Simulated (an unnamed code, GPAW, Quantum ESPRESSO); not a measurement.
# Bands by layer and vacuum level of monolayer H-WTe2, part 5 of 9

Wanted: the bands by layer, the work function or ionisation potential, and valence spectra of monolayer H-WTe2.

unnamed code, Quantum ESPRESSO 7.5 and GPAW 26.7.0; DFT, LDA, plane-wave PAW, default files, scalar-relativistic (the session's first sound run).

So far. Step 4 (Bands by layer): The largest force component on a free atom is 0.124 eV/Å. The relaxation held a dispersion term that this run leaves out, so the two needn't agree; the term doesn't enter the levels.

## 9. Projected DOS and spectra

Level of this step: DFT, LDA, plane waves, ultrasoft GBRV pseudopotentials, scalar-relativistic (Quantum ESPRESSO).

projwfc.x splits the states by atom and shell, which the spectra need, since each shell has its own cross section.

File projwfc.in:

```
&projwfc
  prefix = 'pes'
  outdir = './tmp'
  filpdos = 'pes'
  ngauss = 0
  degauss = 0.00882
  DeltaE = 0.05
  Emin = -29.01
  Emax = 12.99
/
```

Run with:

```bash
> OMP_NUM_THREADS=1 mpirun -n 4 projwfc.x -in projwfc.in > projwfc.out
```

Log:

```text
[banner, memory and clock lines left out]
Program PROJWFC v.7.5 starts

          URL

     ./tmp/pes.save/

     IMPORTANT: XC functional enforced from input :
     Exchange-correlation= PZ
                           (   1   1   0   0   0   0   0)
     Any further DFT definition will be discarded
     Please, verify this is what you really want

     negative rho (up, down):  6.650E-02 0.000E+00

     Gaussian broadening (read from input): ngauss,degauss=   0    0.008820

     Calling projwave ....
     one sub-group per band group will be used

     linear algebra parallelized on   4 procs

  Problem Sizes
  natomwfc =           21
  nx       =           11
  nbnd     =           21
  nkstot   =           19
  npwx     =         1518
  nkb      =           52

     Atomic states used for projection
     (read from pseudopotential files):

     state #   1: atom   1 (Te ), wfc  1 (l=0 m= 1)
     state #   2: atom   1 (Te ), wfc  2 (l=1 m= 1)
     state #   3: atom   1 (Te ), wfc  2 (l=1 m= 2)
     state #   4: atom   1 (Te ), wfc  2 (l=1 m= 3)
     state #   5: atom   2 (W  ), wfc  1 (l=0 m= 1)
     state #   6: atom   2 (W  ), wfc  2 (l=1 m= 1)
     state #   7: atom   2 (W  ), wfc  2 (l=1 m= 2)
     state #   8: atom   2 (W  ), wfc  2 (l=1 m= 3)
     state #   9: atom   2 (W  ), wfc  3 (l=2 m= 1)
     state #  10: atom   2 (W  ), wfc  3 (l=2 m= 2)
     state #  11: atom   2 (W  ), wfc  3 (l=2 m= 3)
     state #  12: atom   2 (W  ), wfc  3 (l=2 m= 4)
     state #  13: atom   2 (W  ), wfc  3 (l=2 m= 5)
     state #  14: atom   2 (W  ), wfc  4 (l=0 m= 1)
     state #  15: atom   2 (W  ), wfc  5 (l=1 m= 1)
     state #  16: atom   2 (W  ), wfc  5 (l=1 m= 2)
     state #  17: atom   2 (W  ), wfc  5 (l=1 m= 3)
     state #  18: atom   3 (Te ), wfc  1 (l=0 m= 1)
     state #  19: atom   3 (Te ), wfc  2 (l=1 m= 1)
     state #  20: atom   3 (Te ), wfc  2 (l=1 m= 2)
     state #  21: atom   3 (Te ), wfc  2 (l=1 m= 3)

 k =   0.0000000000  0.0000000000  0.0000000000
==== e(   1) =   -73.41084 eV ====
     psi = 0.978*[#   5]+0.009*[#   2]+0.009*[#  19]+0.002*[#   1]+0.002*[#  18]
          +0.001*[#  14]
    |psi|^2 = 1.000
==== e(   2) =   -37.60635 eV ====
     psi = 0.986*[#   6]+0.004*[#  15]+0.003*[#   2]+0.003*[#  19]+0.002*[#   1]
          +0.002*[#  18]
    |psi|^2 = 1.000
==== e(   3) =   -37.57758 eV ====
     psi = 0.494*[#   7]+0.494*[#   8]+0.005*[#  16]+0.005*[#  17]
    |psi|^2 = 1.000
==== e(   4) =   -37.57758 eV ====
     psi = 0.494*[#   7]+0.494*[#   8]+0.005*[#  16]+0.005*[#  17]
    |psi|^2 = 1.000
==== e(   5) =   -12.67358 eV ====
     psi = 0.358*[#  14]+0.308*[#   1]+0.308*[#  18]+0.009*[#   2]+0.009*[#  19]
          +0.007*[#   5]+0.001*[#   9]
    |psi|^2 = 0.999
==== e(   6) =   -11.35431 eV ====
     psi = 0.440*[#  15]+0.275*[#   1]+0.275*[#  18]+0.008*[#   6]
    |psi|^2 = 0.999
==== e(   7) =    -5.10032 eV ====
     psi = 0.288*[#   2]+0.288*[#  19]+0.215*[#   9]+0.075*[#  14]+0.055*[#   1]
          +0.055*[#  18]+0.010*[#   5]
    |psi|^2 = 0.988
==== e(   8) =    -1.53055 eV ====
     psi = 0.367*[#  12]+0.367*[#  13]+0.064*[#   3]+0.064*[#   4]+0.064*[#  20]
          +0.064*[#  21]+0.002*[#  16]+0.002*[#  17]
    |psi|^2 = 0.994
==== e(   9) =    -1.53055 eV ====
     psi = 0.367*[#  12]+0.367*[#  13]+0.064*[#   3]+0.064*[#   4]+0.064*[#  20]
          +0.064*[#  21]+0.002*[#  16]+0.002*[#  17]
    |psi|^2 = 0.994
==== e(  10) =    -1.27782 eV ====
     psi = 0.495*[#   2]+0.495*[#  19]+0.006*[#   6]
    |psi|^2 = 0.995
==== e(  11) =    -0.54203 eV ====
     psi = 0.359*[#  10]+0.359*[#  11]+0.068*[#   3]+0.068*[#   4]+0.068*[#  20]
          +0.068*[#  21]
    |psi|^2 = 0.992
==== e(  12) =    -0.54203 eV ====
     psi = 0.359*[#  10]+0.359*[#  11]+0.068*[#   3]+0.068*[#   4]+0.068*[#  20]
          +0.068*[#  21]
    |psi|^2 = 0.992
==== e(  13) =     0.15696 eV ====
     psi = 0.729*[#   9]+0.108*[#   2]+0.108*[#  19]+0.010*[#   1]+0.010*[#  18]
          +0.001*[#   5]
    |psi|^2 = 0.967
==== e(  14) =     3.57608 eV ====
     psi = 0.178*[#   3]+0.178*[#   4]+0.178*[#  20]+0.178*[#  21]+0.130*[#  10]
          +0.130*[#  11]
    |psi|^2 = 0.971
==== e(  15) =     3.57608 eV ====
     psi = 0.178*[#   3]+0.178*[#   4]+0.178*[#  20]+0.178*[#  21]+0.130*[#  10]
          +0.130*[#  11]
    |psi|^2 = 0.971
==== e(  16) =     3.89965 eV ====
     psi = 0.174*[#   3]+0.174*[#   4]+0.174*[#  20]+0.174*[#  21]+0.124*[#  12]
          +0.124*[#  13]+0.021*[#  16]+0.021*[#  17]
    |psi|^2 = 0.988
[...]
psi = 0.174*[#   3]+0.174*[#   4]+0.174*[#  20]+0.174*[#  21]+0.124*[#  12]
          +0.124*[#  13]+0.021*[#  16]+0.021*[#  17]
[...]
psi = 0.181*[#  14]+0.043*[#   1]+0.043*[#  18]+0.027*[#   2]+0.027*[#  19]
          +0.022*[#   9]+0.001*[#   5]
[...]
psi = 0.041*[#  15]+0.014*[#   1]+0.014*[#  18]
[...]
psi = 0.189*[#  14]+0.041*[#   1]+0.041*[#  18]+0.027*[#   2]+0.027*[#  19]
          +0.003*[#   9]+0.001*[#   5]
[...]
psi = 0.119*[#  14]+0.022*[#   1]+0.022*[#  18]+0.013*[#   2]+0.013*[#  19]
          +0.006*[#   9]
[...]
k =   0.0000000000  0.0962250449  0.0000000000
[...]
+0.001*[#   1]+0.001*[#  18]
[...]
+0.002*[#  18]
[...]
psi = 0.493*[#   7]+0.493*[#   8]+0.005*[#  16]+0.005*[#  17]
[...]
+0.008*[#   2]+0.008*[#  19]+0.008*[#   5]+0.002*[#   3]+0.002*[#   4]
          +0.002*[#  20]+0.002*[#  21]+0.001*[#   9]
[...]
+0.003*[#  11]
[...]
+0.054*[#  18]+0.010*[#   5]+0.001*[#  16]+0.001*[#  17]
[...]
+0.071*[#  21]+0.017*[#  14]+0.007*[#   1]+0.007*[#  18]+0.003*[#  16]
          +0.003*[#  17]+0.003*[#   9]
[...]
+0.018*[#   4]+0.018*[#  20]+0.018*[#  21]+0.003*[#   6]+0.002*[#  15]

[...]
+0.067*[#  21]+0.004*[#  16]+0.004*[#  17]
[...]
+0.074*[#  21]
[...]
+0.068*[#   4]+0.068*[#  20]+0.068*[#  21]+0.008*[#  15]+0.003*[#   6]
          +0.001*[#   1]+0.001*[#  18]
[...]
+0.010*[#  13]+0.010*[#  18]+0.004*[#  16]+0.004*[#  17]+0.003*[#  14]

[...]
+0.143*[#  21]+0.026*[#   1]+0.026*[#  18]+0.016*[#  15]+0.003*[#   2]
          +0.003*[#  19]
[...]
+0.136*[#  21]+0.040*[#  14]+0.019*[#   1]+0.019*[#  18]+0.016*[#   2]
          +0.016*[#  19]+0.006*[#   9]+0.006*[#  16]+0.006*[#  17]
[...]
+0.002*[#   3]+0.002*[#   4]+0.002*[#  20]+0.002*[#  21]
[...]
+0.006*[#  20]+0.006*[#  21]+0.001*[#  12]+0.001*[#  13]
[...]
k =   0.0000000000  0.2886751346  0.0000000000
[...]
+0.002*[#   2]+0.002*[#  19]+0.002*[#  20]+0.002*[#  21]
[...]
+0.001*[#   4]+0.001*[#  20]+0.001*[#  21]
[...]
+0.002*[#   7]+0.002*[#   8]
[...]
+0.002*[#   7]+0.002*[#   8]
[...]
+0.001*[#   7]+0.001*[#   8]
[...]
+0.102*[#  21]+0.025*[#  16]+0.025*[#  17]
[...]
+0.005*[#  10]+0.005*[#  11]
[...]
+0.013*[#  20]+0.013*[#  21]+0.010*[#   1]+0.010*[#  18]
[...]
+0.008*[#   1]+0.008*[#  18]
[...]
+0.126*[#  21]+0.015*[#  16]+0.015*[#  17]
[...]
+0.007*[#  21]+0.007*[#   5]+0.002*[#  12]+0.002*[#  13]
[...]
k =   0.0000000000  0.3849001795  0.0000000000
[...]
+0.001*[#  16]+0.001*[#  17]+0.001*[#  18]
[...]
+0.001*[#   4]+0.001*[#  20]+0.001*[#  21]
[...]
+0.011*[#  20]+0.011*[#  21]+0.009*[#   1]+0.009*[#  18]
[...]
+0.139*[#  21]+0.038*[#  16]+0.038*[#  17]
[...]
+0.087*[#  21]+0.009*[#  16]+0.009*[#  17]
[...]
+0.007*[#   3]+0.007*[#   4]+0.007*[#  20]+0.007*[#  21]
[...]
k =   0.0000000000  0.4811252244  0.0000000000
[...]
+0.003*[#   3]+0.003*[#   4]+0.003*[#  20]+0.003*[#  21]
[...]
+0.003*[#  16]+0.003*[#  17]+0.002*[#   1]+0.002*[#  18]
[...]
k =   0.0000000000 -0.5773502692  0.0000000000
[...]
k =   0.0833333333  0.1443375673  0.0000000000
[...]
psi = 0.493*[#   7]+0.493*[#   8]+0.005*[#  16]+0.005*[#  17]
[...]
k =   0.0833333333  0.2405626122  0.0000000000
[...]
psi = 0.493*[#   7]+0.493*[#   8]+0.005*[#  16]+0.005*[#  17]
[...]
k =   0.0833333333  0.3367876571  0.0000000000
[...]
k =   0.0833333333  0.4330127019  0.0000000000
[...]
k =   0.0833333333  0.5292377468  0.0000000000
[...]
k =   0.1666666667  0.2886751346  0.0000000000
[...]
k =   0.1666666667  0.3849001795  0.0000000000
[...]
k =   0.1666666667  0.4811252244  0.0000000000
[...]
k =   0.1666666667  0.5773502693  0.0000000000
[...]
+0.104*[#  21]+0.023*[#  15]+0.003*[#   1]+0.003*[#  18]
[...]
k =   0.2500000000  0.4330127020  0.0000000000
[...]
+0.003*[#   3]+0.003*[#   4]+0.003*[#  20]+0.003*[#  21]
[...]
+0.002*[#   1]+0.002*[#  18]
[...]
+0.027*[#  15]+0.002*[#   6]
[...]
+0.003*[#  16]+0.003*[#  17]+0.002*[#   1]+0.002*[#  18]
[...]
+0.006*[#  16]+0.006*[#  17]
[...]
+0.012*[#  17]+0.009*[#   9]+0.002*[#   1]+0.002*[#  18]
[...]
+0.002*[#  18]+0.001*[#  15]
[...]
+0.007*[#  20]+0.007*[#  21]+0.002*[#  12]+0.002*[#  13]
[...]
k =   0.2500000000  0.5292377468  0.0000000000
[...]
+0.003*[#  21]+0.001*[#  16]+0.001*[#  17]
[...]
+0.001*[#  18]+0.001*[#  16]+0.001*[#  17]
[...]
+0.004*[#   5]+0.003*[#   1]+0.003*[#  18]
[...]
+0.150*[#  21]+0.019*[#  15]+0.003*[#   1]+0.003*[#  18]
[...]
+0.004*[#   2]+0.004*[#  19]
[...]
+0.003*[#  16]+0.003*[#  17]
[...]
+0.009*[#  21]+0.003*[#   9]+0.002*[#   1]+0.002*[#  18]
[...]
+0.008*[#   2]+0.008*[#  19]+0.008*[#   5]
[...]
+0.043*[#  18]+0.005*[#   3]+0.005*[#   4]+0.005*[#  20]+0.005*[#  21]

[...]
+0.029*[#   3]+0.029*[#   4]+0.029*[#  20]+0.029*[#  21]+0.012*[#   2]
          +0.012*[#  19]+0.005*[#   9]+0.003*[#   5]+0.002*[#   1]+0.002*[#  18]

[...]
+0.003*[#   1]+0.003*[#  18]+0.002*[#   3]+0.002*[#   4]+0.002*[#  20]
[...]
+0.023*[#  19]+0.019*[#  14]+0.004*[#  12]+0.004*[#  13]+0.003*[#   3]
          +0.003*[#   4]+0.003*[#  20]+0.003*[#  21]+0.003*[#   9]
[...]
k =   0.3333333333  0.5773502693  0.0000000000
[...]
+0.002*[#  21]
[...]
+0.003*[#  21]
[...]
+0.034*[#  13]+0.005*[#   2]+0.005*[#  19]+0.003*[#   7]+0.003*[#   8]

[...]
psi = 0.416*[#   1]+0.416*[#  18]+0.083*[#  10]+0.083*[#  11]
[...]
+0.120*[#   9]+0.004*[#   5]
[...]
+0.145*[#  21]
[...]
+0.133*[#  17]+0.046*[#  12]+0.046*[#  13]+0.004*[#   7]+0.004*[#   8]

[...]
+0.063*[#  18]+0.016*[#  16]+0.016*[#  17]+0.003*[#   7]+0.003*[#   8]

[...]
+0.006*[#   6]
[...]
+0.036*[#  18]
[...]
+0.049*[#  21]+0.013*[#  16]+0.013*[#  17]
[...]
==== e(  14) =     1.44083 eV ====
     psi = 0.811*[#   9]+0.141*[#  14]+0.007*[#   3]+0.007*[#   4]+0.007*[#  20]
          +0.007*[#  21]
    |psi|^2 = 0.979
==== e(  15) =     2.71219 eV ====
     psi = 0.258*[#  10]+0.258*[#  11]+0.098*[#   3]+0.098*[#   4]+0.098*[#  20]
          +0.098*[#  21]
    |psi|^2 = 0.907
==== e(  16) =     3.39177 eV ====
     psi = 0.341*[#  12]+0.341*[#  13]+0.128*[#   2]+0.128*[#  19]+0.019*[#  16]
          +0.019*[#  17]+0.003*[#   1]+0.003*[#  18]
    |psi|^2 = 0.983
==== e(  17) =     4.92937 eV ====
     psi = 0.426*[#  14]+0.067*[#   3]+0.067*[#   4]+0.067*[#  20]+0.067*[#  21]
          +0.054*[#   9]+0.011*[#   5]
    |psi|^2 = 0.759
==== e(  18) =     5.09432 eV ====
     psi = 0.250*[#  10]+0.250*[#  11]+0.196*[#   2]+0.196*[#  19]+0.047*[#   1]
          +0.047*[#  18]
    |psi|^2 = 0.986
==== e(  19) =     5.43003 eV ====
     psi = 0.215*[#  16]+0.215*[#  17]+0.052*[#  12]+0.052*[#  13]+0.028*[#   3]
          +0.028*[#   4]+0.028*[#  20]+0.028*[#  21]
    |psi|^2 = 0.648
==== e(  20) =     7.69338 eV ====
     psi = 0.043*[#  15]+0.004*[#   3]+0.004*[#   4]+0.004*[#  20]+0.004*[#  21]

    |psi|^2 = 0.060
==== e(  21) =     8.85891 eV ====
     psi = 0.178*[#  16]+0.178*[#  17]+0.036*[#   1]+0.036*[#  18]+0.026*[#   2]
          +0.026*[#  19]+0.007*[#  12]+0.007*[#  13]
    |psi|^2 = 0.494

Lowdin Charges:

     Atom #   1: total charge =   5.3806, s =  1.5624,
     Atom #   1: total charge =   5.3806, p =  3.8182, pz=  1.4395, px=  1.1894, py=  1.1894,
     Atom #   1: total charge =   5.3806, d =  0.0000, dz2=  0.0000, dxz=  0.0000, dyz=  0.0000, dx2-y2=  0.0000, dxy=  0.0000,
     Atom #   2: total charge =  15.1283, s =  2.5440,
     Atom #   2: total charge =  15.1283, p =  7.4341, pz=  2.5256, px=  2.4543, py=  2.4543,
     Atom #   2: total charge =  15.1283, d =  5.1502, dz2=  1.0728, dxz=  1.0252, dyz=  1.0252, dx2-y2=  1.0136, dxy=  1.0136,
     Atom #   3: total charge =   5.3806, s =  1.5624,
     Atom #   3: total charge =   5.3806, p =  3.8182, pz=  1.4395, px=  1.1894, py=  1.1894,
     Atom #   3: total charge =   5.3806, d =  0.0000, dz2=  0.0000, dxz=  0.0000, dyz=  0.0000, dx2-y2=  0.0000, dxy=  0.0000,
     Spilling Parameter:   0.0042
```

Numbers from this step:

```
gap from the DOS mesh                          : 0.939 eV
share of occupied states in no projected shell : 0.0063 of the occupied states in the window
```

This run's widths, added to any smearing of the DOS itself: Gaussian 0.1 eV, Lorentzian 0.05 eV plus 0.03 an eV of depth. The intensity by binding energy, zero at the valence-band maximum; values in % of the maximum within 13 eV:

```tsv
binding energy (eV)	21.2 eV	100 eV	1253.6 eV	1486.7 eV	9251.7 eV
-1	0.630	0.623	0.617	0.617	0.607
0	10.6	9.14	9.00	8.98	7.29
1	53.9	53.6	53.7	53.7	52.8
2	43.8	40.5	40.3	40.2	36.2
3	48.8	49.3	49.5	49.5	49.9
4	32.2	37.9	37.9	38.0	44.8
5	24.8	27.7	27.9	27.9	31.5
6	5.06	6.26	6.37	6.40	8.03
7	0.628	0.886	0.864	0.868	1.17
8	0.366	0.723	0.676	0.681	1.09
9	0.376	1.13	1.02	1.03	1.88
10	1.31	4.77	4.23	4.27	8.23
11	8.22	37.8	33.3	33.7	67.5
12	-	13.1	11.5	11.7	25.2
13	-	5.54	4.91	4.99	11.3
14	-	0.827	0.735	0.745	1.56
```

Spectra as before, but with a recipe of its own (widths, and in some runs the light), which changes peak heights and what is resolved: Gaussian 0.1 eV, Lorentzian 0.05 eV plus 0.03 times the binding energy, unpolarised light, analyser at 45°, emission 0° from the normal, Fermi edge at 20 K; some photon energies differ too.

(Continued in part 6 of 9.)

[Logs are printed without paths, hosts, clocks, repeated set-up lines and the standing remarks that a program may print on its own settings, such as how far it seeks lower states.]

[Hosts, paths, dates, database ids (printed as entryN), source tags and the programs' standing remarks are cut or masked in the printed files.]

[Maps of the electrostatic potential energy from the unnamed code leave out the sawtooth potential of an applied field or a dipole correction, so their vacuum need not be flat; work functions include it.]
